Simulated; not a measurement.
**V_O (−1) in a 80-atom cell of Al2O3 (R-3c)**

Wanted: the geometry of V_O at charge −1 in Al2O3 (R-3c), and the states that it brings. We take a cell of 80 host atoms with 1 O taken out.

Calculated with an electronic-structure code; plane-wave PAW DFT, PBEsol; relaxation and single points of a defect supercell at fixed charge in a uniform background.

## (1) The structure

The cell holds 79 atoms: 32 Al and 47 O. Cell: a = 10.124 Å, b = 10.124 Å, c = 10.124 Å, α = 55.3°, β = 55.3°, γ = 55.3°. It derives from Al2O3 (space group R-3c). Nearest the centre at fractional (0.625, 0.278, 0.472): Al41 at 1.83 Å, Al2 at 1.83 Å, Al52 at 1.94 Å, Al53 at 1.94 Å, O16 at 2.49 Å, O79 at 2.49 Å, O57 at 2.58 Å, O18 at 2.58 Å. The cell carries charge −1.

The host's dielectric constants go in as inputs: (3.29, 3.29, 3.26) for the electrons alone, (9.66, 9.66, 11.75) with the ions, from a response run on this crystal (DFPT, PBEsol) at that run's own cell.

The relaxed host is scaled by −1.5 % along all axes; the dielectric constants are those of the unstrained host.

The cell's shortest repeat is 9.4 Å.

Spin is on, and the cell's moment is fixed at 1 μB.

## (2) Relaxing the atoms, PBEsol

Each atom starts 0.05 Å or so off its site in a random direction: a symmetric start keeps its symmetry, and would miss off-centre moves and Jahn–Teller distortions. Forces are taken at one point at (¼, ¼, ¼). The cell holds 1 electron more than the neutral one, with a uniform background that keeps it neutral on the whole. The electron count is odd, so at least one spin is unpaired; this run locks the moment at 1 μB.

Contents of qm1_M1.relax/input.yaml:

```yaml
crystal:
  lattice:
    - [4.70170575, 2.71453108, 8.54511639]
    - [-4.70170575, 2.71453108, 8.54511639]
    - [0.0, -5.42906216, 8.54511639]
  atoms:
    - { symbol: Al, position: [0.3239766, 0.3239766, 0.3239766] }
    - { symbol: Al, position: [0.4260234, 0.4260234, 0.4260234] }
    - { symbol: Al, position: [0.0739766, 0.0739766, 0.0739766] }
    - { symbol: Al, position: [0.1760234, 0.1760234, 0.1760234] }
    - { symbol: O, position: [0.22208415, 0.02791585, 0.375] }
    - { symbol: O, position: [0.47208415, 0.125, 0.27791585] }
    - { symbol: O, position: [0.02791585, 0.375, 0.22208415] }
    - { symbol: O, position: [0.375, 0.22208415, 0.02791585] }
    - { symbol: O, position: [0.125, 0.27791585, 0.47208415] }
    - { symbol: O, position: [0.27791585, 0.47208415, 0.125] }
    - { symbol: Al, position: [0.3239766, 0.3239766, 0.8239766] }
    - { symbol: Al, position: [0.4260234, 0.4260234, 0.9260234] }
    - { symbol: Al, position: [0.0739766, 0.0739766, 0.5739766] }
    - { symbol: Al, position: [0.1760234, 0.1760234, 0.6760234] }
    - { symbol: O, position: [0.22208415, 0.02791585, 0.875] }
    - { symbol: O, position: [0.47208415, 0.125, 0.77791585] }
    - { symbol: O, position: [0.02791585, 0.375, 0.72208415] }
    - { symbol: O, position: [0.375, 0.22208415, 0.52791585] }
    - { symbol: O, position: [0.125, 0.27791585, 0.97208415] }
    - { symbol: O, position: [0.27791585, 0.47208415, 0.625] }
    - { symbol: Al, position: [0.3239766, 0.8239766, 0.3239766] }
    - { symbol: Al, position: [0.4260234, 0.9260234, 0.4260234] }
    - { symbol: Al, position: [0.0739766, 0.5739766, 0.0739766] }
    - { symbol: Al, position: [0.1760234, 0.6760234, 0.1760234] }
    - { symbol: O, position: [0.22208415, 0.52791585, 0.375] }
    - { symbol: O, position: [0.47208415, 0.625, 0.27791585] }
    - { symbol: O, position: [0.02791585, 0.875, 0.22208415] }
    - { symbol: O, position: [0.375, 0.72208415, 0.02791585] }
    - { symbol: O, position: [0.125, 0.77791585, 0.47208415] }
    - { symbol: O, position: [0.27791585, 0.97208415, 0.125] }
    - { symbol: Al, position: [0.3239766, 0.8239766, 0.8239766] }
    - { symbol: Al, position: [0.4260234, 0.9260234, 0.9260234] }
    - { symbol: Al, position: [0.0739766, 0.5739766, 0.5739766] }
    - { symbol: Al, position: [0.1760234, 0.6760234, 0.6760234] }
    - { symbol: O, position: [0.22208415, 0.52791585, 0.875] }
    - { symbol: O, position: [0.47208415, 0.625, 0.77791585] }
    - { symbol: O, position: [0.02791585, 0.875, 0.72208415] }
    - { symbol: O, position: [0.375, 0.72208415, 0.52791585] }
    - { symbol: O, position: [0.125, 0.77791585, 0.97208415] }
    - { symbol: O, position: [0.27791585, 0.97208415, 0.625] }
    - { symbol: Al, position: [0.8239766, 0.3239766, 0.3239766] }
    - { symbol: Al, position: [0.9260234, 0.4260234, 0.4260234] }
    - { symbol: Al, position: [0.5739766, 0.0739766, 0.0739766] }
    - { symbol: Al, position: [0.6760234, 0.1760234, 0.1760234] }
    - { symbol: O, position: [0.72208415, 0.02791585, 0.375] }
    - { symbol: O, position: [0.97208415, 0.125, 0.27791585] }
    - { symbol: O, position: [0.52791585, 0.375, 0.22208415] }
    - { symbol: O, position: [0.875, 0.22208415, 0.02791585] }
    - { symbol: O, position: [0.77791585, 0.47208415, 0.125] }
    - { symbol: Al, position: [0.8239766, 0.3239766, 0.8239766] }
    - { symbol: Al, position: [0.9260234, 0.4260234, 0.9260234] }
    - { symbol: Al, position: [0.5739766, 0.0739766, 0.5739766] }
    - { symbol: Al, position: [0.6760234, 0.1760234, 0.6760234] }
    - { symbol: O, position: [0.72208415, 0.02791585, 0.875] }
    - { symbol: O, position: [0.97208415, 0.125, 0.77791585] }
    - { symbol: O, position: [0.52791585, 0.375, 0.72208415] }
    - { symbol: O, position: [0.875, 0.22208415, 0.52791585] }
    - { symbol: O, position: [0.625, 0.27791585, 0.97208415] }
    - { symbol: O, position: [0.77791585, 0.47208415, 0.625] }
    - { symbol: Al, position: [0.8239766, 0.8239766, 0.3239766] }
    - { symbol: Al, position: [0.9260234, 0.9260234, 0.4260234] }
    - { symbol: Al, position: [0.5739766, 0.5739766, 0.0739766] }
    - { symbol: Al, position: [0.6760234, 0.6760234, 0.1760234] }
    - { symbol: O, position: [0.72208415, 0.52791585, 0.375] }
    - { symbol: O, position: [0.97208415, 0.625, 0.27791585] }
    - { symbol: O, position: [0.52791585, 0.875, 0.22208415] }
    - { symbol: O, position: [0.875, 0.72208415, 0.02791585] }
    - { symbol: O, position: [0.625, 0.77791585, 0.47208415] }
    - { symbol: O, position: [0.77791585, 0.97208415, 0.125] }
    - { symbol: Al, position: [0.8239766, 0.8239766, 0.8239766] }
    - { symbol: Al, position: [0.9260234, 0.9260234, 0.9260234] }
    - { symbol: Al, position: [0.5739766, 0.5739766, 0.5739766] }
    - { symbol: Al, position: [0.6760234, 0.6760234, 0.6760234] }
    - { symbol: O, position: [0.72208415, 0.52791585, 0.875] }
    - { symbol: O, position: [0.97208415, 0.625, 0.77791585] }
    - { symbol: O, position: [0.52791585, 0.875, 0.72208415] }
    - { symbol: O, position: [0.875, 0.72208415, 0.52791585] }
    - { symbol: O, position: [0.625, 0.77791585, 0.97208415] }
    - { symbol: O, position: [0.77791585, 0.97208415, 0.625] }
  host:
    repeats: [2, 2, 2]
    atoms:
      - { symbol: Al, position: [0.6479532, 0.6479532, 0.6479532] }
      - { symbol: Al, position: [0.8520468, 0.8520468, 0.8520468] }
      # ... 8 more atoms of the perfect host
total_charge: -1
basis:
  ecutwfc: 420
  xc_grid: 2
hamiltonian:
  xc: pbesol
  pseudopotentials: { kind: paw, paw: { folder: soft_1 }, xc_functional: pbe }
kpoints:
  mp_grid: { grid: [1, 1, 1], shift: [0.25, 0.25, 0.25] }
magnetization:
  spin_polarized: true
  initial_magnetization: 1
  spin_locking: { lock_magnetization: hard }
scf:
  occupations: { method: fixed }
  max_iter: 60
output:
  forces: true
  charged_corrections:
    epsilon: [3.29, 3.29, 3.26]
    static_epsilon: [9.66, 9.66, 11.75]
    defect_position: [0.625, 0.277916, 0.472084]
relax:
  f_tol: 0.02
  max_steps: 80
  random_displacement: { amplitude: 0.05, seed: 176 }
checkpoint:
  write: "../qm1_M1.relax.run"
  compress: false
  write_wavefunctions: true
  write_every: 100000
```

The run is started by

```bash
> dft run input.yaml --threads 4 --pin off --max-ram 7536MiB --backend cpu --events-out ev --progress --plain --runs-dir out
```

Numbers of over 12 decimals in the logs are rounded to 6 here.

Log:

```text
[... repeated set-up lines and file paths are left out, and long positions are rounded to six places ...]
Engine: dft, x86_64-unknown-linux-gnu
Pseudopotentials: kind: paw
Pseudopotential: Al, paw, valence charge 3, recommended cutoff 420 eV (normal), soft_1/Al.paw
Pseudopotential: O, paw, valence charge 6, recommended cutoff 420 eV (normal), soft_1/O.paw
Functional definition: PBEsol
  exchange = pbesol_x
  correlation = pbesol_c
Crystal: 79 atoms, lattice volume = 654.364 Å³
Basis set: ecut = 420 eV, 12761 PW (Γ), exchange–correlation on 144×144×144 points (8 copies of the dense FFT grid, shifted against one another)
Bands: 269, of which v1, the nominal top of the filled ones, is band 190 counted from 1 (189 counted from 0)
Symmetry: 1 space group operations
k-points: 1
Non-local potential: Al, projectors of the file, l = 0: 2, l = 1: 2, l = 2: 1
Non-local potential: O, projectors of the file, l = 0: 2, l = 1: 2, l = 2: 1
PAW form: soft (Blöchl's): semilocal exchange-correlation on the pseudo side does not see the compensation charge
PAW frozen core: Al, regenerated for the run's functional, and the local potential with it (the file was generated under x = pbe(κ = 0.804, μ = 0.219515), c = pbe(β = 0.066725))
PAW frozen core: O, regenerated for the run's functional, and the local potential with it (the file was generated under x = pbe(κ = 0.804, μ = 0.219515), c = pbe(β = 0.066725))
PAW one-centre angular grid: Al, 110 points (default); XC on 64 Gauss nodes
PAW one-centre angular grid: O, 110 points (default); XC on 64 Gauss nodes
Initial density: superposition of atomic densities (chi_scale 0.1, normalization cell, long waves kept (reshape's long-wave potential 0.19 eV rms))
Starting moments: Σ|m| = 1 μB on 79 of 79 sites
Initial wavefunctions: pseudopotential atomic-orbital guess
Functional: x = pbesol(κ = 0.804, μ = 0.123457), c = pbesol(β = 0.046)
SCF iter   1: F=—  HF=-43272.407577 eV  |F-HF|=—  |Δ(HF+E_count)|=         —  Δρ=5.94e-2 (↑5.88e-2 ↓5.94e-2)  dr2=8.53e1  dr2_m=3.65e-3  M=1.000 μB ∫|m|=1.000 μB  β_m=0.30  ethr=3.10e-3  ⟨swp⟩=4.0  Hψ=1652  notcnv=0  defer=152
preconditioner: auto → Resta (q_TF=auto, 2.491 Å⁻¹)  ε∞=3.3  [insulator: Δε(μ)=0.448 eV  Ē_g=18.734 eV  n_scr=168 (ndim 8)  ℏωp=28.3 eV  f_vac=0.000  ε∞_Penn≈3.3]
spin=Collinear: Resta preconditioning applied to the charge; magnetization (m = ρ↑ − ρ↓) channel mixes plain (no charge-response kernel on spin).
SCF iter   2: F=—  HF=-43254.094909 eV  |F-HF|=—  |Δ(HF+E_count)|=    1.83e1  Δρ=2.95e-2 (↑2.89e-2 ↓2.95e-2)  dr2=2.21e1  dr2_m=2.09e-3  M=1.000 μB ∫|m|=1.003 μB  β_m=0.44  ethr=3.10e-3  ⟨swp⟩=2.0  Hψ=904  notcnv=0  defer=151
SCF iter   3: F=—  HF=-43247.972870 eV  |F-HF|=—  |Δ(HF+E_count)|=    6.12e0  Δρ=1.22e-2 (↑1.19e-2 ↓1.22e-2)  dr2=1.91e0  dr2_m=4.46e-4  M=1.000 μB ∫|m|=1.012 μB  β_m=0.69  ethr=3.10e-3  ⟨swp⟩=2.0  Hψ=770  notcnv=0  defer=152
SCF iter   4: F=—  HF=-43247.568421 eV  |F-HF|=—  |Δ(HF+E_count)|=   4.04e-1  Δρ=8.54e-4 (↑8.54e-4 ↓8.37e-4)  dr2=1.15e-2  dr2_m=1.70e-5  M=1.000 μB ∫|m|=1.024 μB  β_m=0.78  ethr=5.05e-4  ⟨swp⟩=2.0  Hψ=478  notcnv=0  defer=155
SCF iter   5: F=—  HF=-43247.572216 eV  |F-HF|=—  |Δ(HF+E_count)|=   3.79e-3  Δρ=3.28e-4 (↑3.28e-4 ↓3.27e-4)  dr2=2.03e-3  dr2_m=1.84e-6  M=1.000 μB ∫|m|=1.024 μB  β_m=0.82  ethr=3.05e-6  ⟨swp⟩=3.0  Hψ=791  notcnv=0  defer=155
SCF iter   6: F=—  HF=-43247.573107 eV  |F-HF|=—  |Δ(HF+E_count)|=   8.91e-4  Δρ=1.83e-4 (↑1.80e-4 ↓1.83e-4)  dr2=6.31e-4  dr2_m=2.82e-7  M=1.000 μB ∫|m|=1.024 μB  β_m=0.76  ethr=5.35e-7  ⟨swp⟩=2.0  Hψ=795  notcnv=0  defer=155
SCF iter   7: F=—  HF=-43247.573069 eV  |F-HF|=—  |Δ(HF+E_count)|=   3.75e-5  Δρ=3.89e-5 (↑3.89e-5 ↓3.81e-5)  dr2=3.40e-5  dr2_m=2.16e-8  M=1.000 μB ∫|m|=1.024 μB  β_m=0.84  ethr=1.66e-7  ⟨swp⟩=2.0  Hψ=744  notcnv=0  defer=155
SCF iter   8: F=-43247.573070 eV  HF=-43247.573071 eV  |F-HF|=1.21e-6  |Δ(HF+E_count)|=   2.16e-6  Δρ=1.17e-5 (↑1.17e-5 ↓1.17e-5)  dr2=3.38e-6  dr2_m=1.92e-9  M=1.000 μB ∫|m|=1.024 μB  ethr=2.64e-9  ⟨swp⟩=4.0  Hψ=1360  notcnv=0
SCF 1 converged in 8 iterations: F = -43247.573070 eV  dr2 = 3.38e-6
  greatest PAW one-centre occupation: 0.865 electrons in one spin orbital (limit 2), on the O atom at site 8 (counted from 0), in its partial waves of l = 0
relax step   1: F+E_penalty+E_count = -43247.57306999 eV  Δ(F+E_penalty+E_count) = +0.000e0 eV  max|allowed force component| = 1.669e0 eV/Å  Δτ_max = 0.0000 Å  (8 SCF iters, dr2 threshold 1.00e-5 eV, accepted)
[... the SCF cycles and remarks between the steps are left out from here to the last step ...]
relax step   2: F+E_penalty+E_count = -43248.84647779 eV  Δ(F+E_penalty+E_count) = -1.273e0 eV  max|allowed force component| = 1.159e0 eV/Å  Δτ_max = 0.0553 Å  (5 SCF iters, dr2 threshold 1.00e-4 eV, accepted)
relax step   3: F+E_penalty+E_count = -43249.83949484 eV  Δ(F+E_penalty+E_count) = -9.930e-1 eV  max|allowed force component| = 2.117e-1 eV/Å  Δτ_max = 0.1002 Å  (5 SCF iters, dr2 threshold 8.39e-5 eV, accepted)
relax step   4: F+E_penalty+E_count = -43249.86542957 eV  Δ(F+E_penalty+E_count) = -2.593e-2 eV  max|allowed force component| = 1.820e-1 eV/Å  Δτ_max = 0.0283 Å  (7 SCF iters, dr2 threshold 2.80e-6 eV, accepted)
relax step   5: F+E_penalty+E_count = -43249.89585298 eV  Δ(F+E_penalty+E_count) = -3.042e-2 eV  max|allowed force component| = 2.670e-1 eV/Å  Δτ_max = 0.0452 Å  (8 SCF iters, dr2 threshold 2.07e-6 eV, accepted)
relax step   6: F+E_penalty+E_count = -43249.28333031 eV  Δ(F+E_penalty+E_count) = +6.125e-1 eV  max|allowed force component| = 2.043e0 eV/Å  Δτ_max = 0.1585 Å  (6 SCF iters, dr2 threshold 5.27e-5 eV, rejected (line search))
relax step   7: F+E_penalty+E_count = -43249.91028445 eV  Δ(F+E_penalty+E_count) = -1.443e-2 eV  max|allowed force component| = 1.968e-1 eV/Å  Δτ_max = 0.0127 Å  (9 SCF iters, accepted)
relax step   8: F+E_penalty+E_count = -43249.88739878 eV  Δ(F+E_penalty+E_count) = +2.289e-2 eV  max|allowed force component| = 3.957e-1 eV/Å  Δτ_max = 0.0724 Å  (6 SCF iters, dr2 threshold 2.10e-5 eV, rejected (line search))
relax step   9: F+E_penalty+E_count = -43249.92833345 eV  Δ(F+E_penalty+E_count) = -1.805e-2 eV  max|allowed force component| = 8.330e-2 eV/Å  Δτ_max = 0.0233 Å  (8 SCF iters, accepted)
relax step  10: F+E_penalty+E_count = -43249.88714474 eV  Δ(F+E_penalty+E_count) = +4.119e-2 eV  max|allowed force component| = 3.152e-1 eV/Å  Δτ_max = 0.0500 Å  (8 SCF iters, dr2 threshold 1.24e-6 eV, rejected (line search))
relax step  11: F+E_penalty+E_count = -43249.93098647 eV  Δ(F+E_penalty+E_count) = -2.653e-3 eV  max|allowed force component| = 5.308e-2 eV/Å  Δτ_max = 0.0208 Å  (8 SCF iters, accepted)
relax step  12: F+E_penalty+E_count = -43249.93213138 eV  Δ(F+E_penalty+E_count) = -1.145e-3 eV  max|allowed force component| = 2.036e-2 eV/Å  Δτ_max = 0.0053 Å  (6 SCF iters, dr2 threshold 5.05e-7 eV, accepted)
SCF iter   1: F=—  HF=-43249.931782 eV  |F-HF|=—  |Δ(HF+E_count)|=         —  Δρ=7.46e-5 (↑7.46e-5 ↓6.75e-5)  dr2=1.09e-4  dr2_m=2.56e-6  M=1.000 μB ∫|m|=1.049 μB  β_m=0.30  ethr=3.34e-7  ⟨swp⟩=4.5  Hψ=1050  notcnv=0  defer=155
SCF iter   2: F=—  HF=-43249.931761 eV  |F-HF|=—  |Δ(HF+E_count)|=   2.12e-5  Δρ=5.23e-5 (↑5.23e-5 ↓4.68e-5)  dr2=5.37e-5  dr2_m=1.37e-6  M=1.000 μB ∫|m|=1.049 μB  β_m=0.64  ethr=2.89e-8  ⟨swp⟩=1.0  Hψ=554  notcnv=0  defer=150
SCF iter   3: F=—  HF=-43249.932215 eV  |F-HF|=—  |Δ(HF+E_count)|=   4.54e-4  Δρ=9.38e-6 (↑9.38e-6 ↓8.97e-6)  dr2=1.46e-6  dr2_m=1.45e-8  M=1.000 μB ∫|m|=1.050 μB  β_m=0.62  ethr=1.42e-8  ⟨swp⟩=2.0  Hψ=673  notcnv=0  defer=150
SCF iter   4: F=—  HF=-43249.932215 eV  |F-HF|=—  |Δ(HF+E_count)|=   2.57e-7  Δρ=3.32e-6 (↑3.32e-6 ↓3.21e-6)  dr2=1.83e-7  dr2_m=2.85e-9  M=1.000 μB ∫|m|=1.050 μB  β_m=0.77  ethr=3.85e-10  ⟨swp⟩=2.0  Hψ=725  notcnv=0  defer=150
SCF iter   5: F=-43249.932215 eV  HF=-43249.932215 eV  |F-HF|=7.06e-9  |Δ(HF+E_count)|=   2.30e-8  Δρ=7.41e-7 (↑7.41e-7 ↓7.37e-7)  dr2=1.22e-8  dr2_m=6.73e-11  M=1.000 μB ∫|m|=1.050 μB  ethr=2.64e-11  ⟨swp⟩=3.5  Hψ=1271  notcnv=0
SCF 13 converged in 5 iterations: F = -43249.932215 eV  dr2 = 1.22e-8
relax step  13: F+E_penalty+E_count = -43249.93221487 eV  Δ(F+E_penalty+E_count) = -8.349e-5 eV  max|allowed force component| = 1.535e-2 eV/Å  Δτ_max = 0.0029 Å  (5 SCF iters, accepted)
NSCF: frozen V_eff on 1 k-points
the band table was solved once a step of the walk had ended and its energy, with any forces and stress, was formed, with the checks that follow a solve (2794 applications of the Hamiltonian). They found nothing against the state; [...]
SCF converged after 5 iterations
Magnetization: 1.0000 μB (190.0000 up, 189.0000 down)
Absolute magnetization: 1.0516 μB (∫|ρ↑−ρ↓|, with the PAW one-centre terms)
Spin contamination: 0.0033 ħ² per cell (⟨S²⟩ above its minimum at these occupations)
Per-site moments (μB) at R_I (Å): [(0.000815896, 0.752841), (0.038053, 0.773535), (0.000536082, 0.755616), [... 76 left out ...]
Free energy (F): -43249.932215 eV
Harris-Foulkes:  -43249.932215 eV  (|F-HF|=7.06e-9)
Internal energy: -43249.932215 eV  (E = F + TS)
E sigma→0 (E₀):  -43249.932215 eV
Fermi energy:    14.494521 (↑ 14.494521, ↓ 10.396429) eV
--- Per-component energies (eV) ---
  E_band       = 597.516888
  E_kinetic    = 9010.221805
  E_local      = -15410.674017  (includes V_loc(G=0)·N_el)
  E_nonlocal   = 2797.374822
  E_hartree    = 5881.665677
  E_xc         = -4638.292437
  E_vxc        = -5360.549690  (∫ρ·V_xc dr)
  E_paw        = -22039.064267  (= ΣΔE_a)
  E_vpaw       = -2202.225141  (= ΣTr[D̂ρ^β])
  E_aug_tail   = 0.037432  (compensation charges beyond the density's cutoff)
  E_ewald      = -18853.472212
  E_core_change = 2.270982  (= ΣΔE_core)
  E_smearing   = -0.000000  (= −TS)
  E_closure    = -0.000000  (closes the sum)
  E_deformation_potential = -19.268504  (in the stress; not in F)
  Σ components = -43249.932215   (vs F -43249.932215, Δ=0.00e0)
--- Forces (eV/Å), atoms counted from 1 ---
  atom   1  Al     0.00038625     0.00119351    -0.00154313
  atom   2  Al    -0.00779366     0.00447021     0.00015424
  [... 13 atoms left out ...]
  atom  16  O      0.00331844     0.00180118    -0.00010612
  [... 1 atom left out ...]
  atom  18  O      0.00344333     0.00292448     0.00042970
  [... 22 atoms left out ...]
  atom  41  Al     0.00236122    -0.01208812     0.00096542
  [... 10 atoms left out ...]
  atom  52  Al     0.00666898    -0.00694460    -0.00796951
  atom  53  Al    -0.00557264     0.01534731     0.00279013
  [... 2 atoms left out ...]
  atom  56  O      0.00066105     0.00099191     0.00130421
  atom  57  O     -0.00172745    -0.00106361     0.00304421
  [... 6 atoms left out ...]
  atom  64  O      0.00239500    -0.00335751    -0.00137172
  [... 14 atoms left out ...]
  atom  79  O     -0.00163686     0.00852868    -0.00041230
  max |Σ_I F_I| component: 4.88e-6 eV/Å
--- Charged-cell corrections in eV (Makov–Payne, q = -1.000 e, ε = [9.660, 9.660, 11.750]) ---
  F (periodic)     = -43249.932215  (uncorrected; the corrections below are reported, never added to it)
  E_corr1          = +0.232284  (monopole, q²α_M/2ε̄L, of the cell on which ε is isotropic)
  F Makov-Payne    = -43249.699931  (F + E_corr1; no measured alignment; for a localised charge, not one spread in a band: unchecked)
  no potential alignment in this run, which stands beside a crystal: run the host's input off dft write-host-input, and read the two finished runs by dft place-levels (neither reads a slab, a wire or a sheet, whose cell leaves a vacuum)
--- Band table (eV) ---
  k-point 0 ↑: bands = ["-11.4131", "-10.8619", "-10.4107", "-10.3882", [... 261 left out ...] "21.3019", "21.3558", "21.3911", "21.4633"]
  k-point 0 ↓: bands = ["-11.4055", "-10.8553", "-10.4033", "-10.3849", [... 261 left out ...] "21.3284", "21.3815", "21.4063", "21.4889"]
--- Relaxed structure (13 steps of the walk, 10 accepted, 0 SCFs on fresh bases) ---
  F+E_penalty+E_count = -43249.93221487 eV   max|allowed force component| = 1.535e-2 eV/Å
  atoms:
    - { symbol: Al, position: [0.323592, 0.323953, 0.326163] }
    - { symbol: Al, position: [0.442565, 0.411027, 0.430594] }
    [... 13 atoms left out ...]
    - { symbol: O, position: [0.473057, 0.127387, 0.776016] }
    [... 1 atom left out ...]
    - { symbol: O, position: [0.366437, 0.215486, 0.530423] }
    [... 22 atoms left out ...]
    - { symbol: Al, position: [0.807281, 0.318998, 0.339249] }
    [... 10 atoms left out ...]
    - { symbol: Al, position: [0.569983, 0.083319, 0.568108] }
    - { symbol: Al, position: [0.680799, 0.181417, 0.667042] }
    [... 2 atoms left out ...]
    - { symbol: O, position: [0.526657, 0.376671, 0.723457] }
    - { symbol: O, position: [0.884238, 0.219283, 0.534511] }
    [... 6 atoms left out ...]
    - { symbol: O, position: [0.722841, 0.533059, 0.374461] }
    [... 14 atoms left out ...]
    - { symbol: O, position: [0.777493, 0.973515, 0.622698] }
```

It took 89 s on 4 threads of Intel Xeon 6975P-C (Granite Rapids), shared host; peak memory 2.2 GiB.

(Continued in part 2 of 2.)

[Logs are printed without paths, hosts, clocks, repeated set-up lines and the standing remarks that a program may print on its own settings, such as how far it seeks lower states.]

[Hosts, paths, dates, database ids (printed as entryN), source tags and the programs' standing remarks are cut or masked in the printed files.]

[A defect's name tells the site on which it was built; relaxed atoms can leave that site.]

[For some hosts the program warned that the k-mesh of the response run may be too coarse for force constants and the static dielectric constant; such warnings are not shown here.]
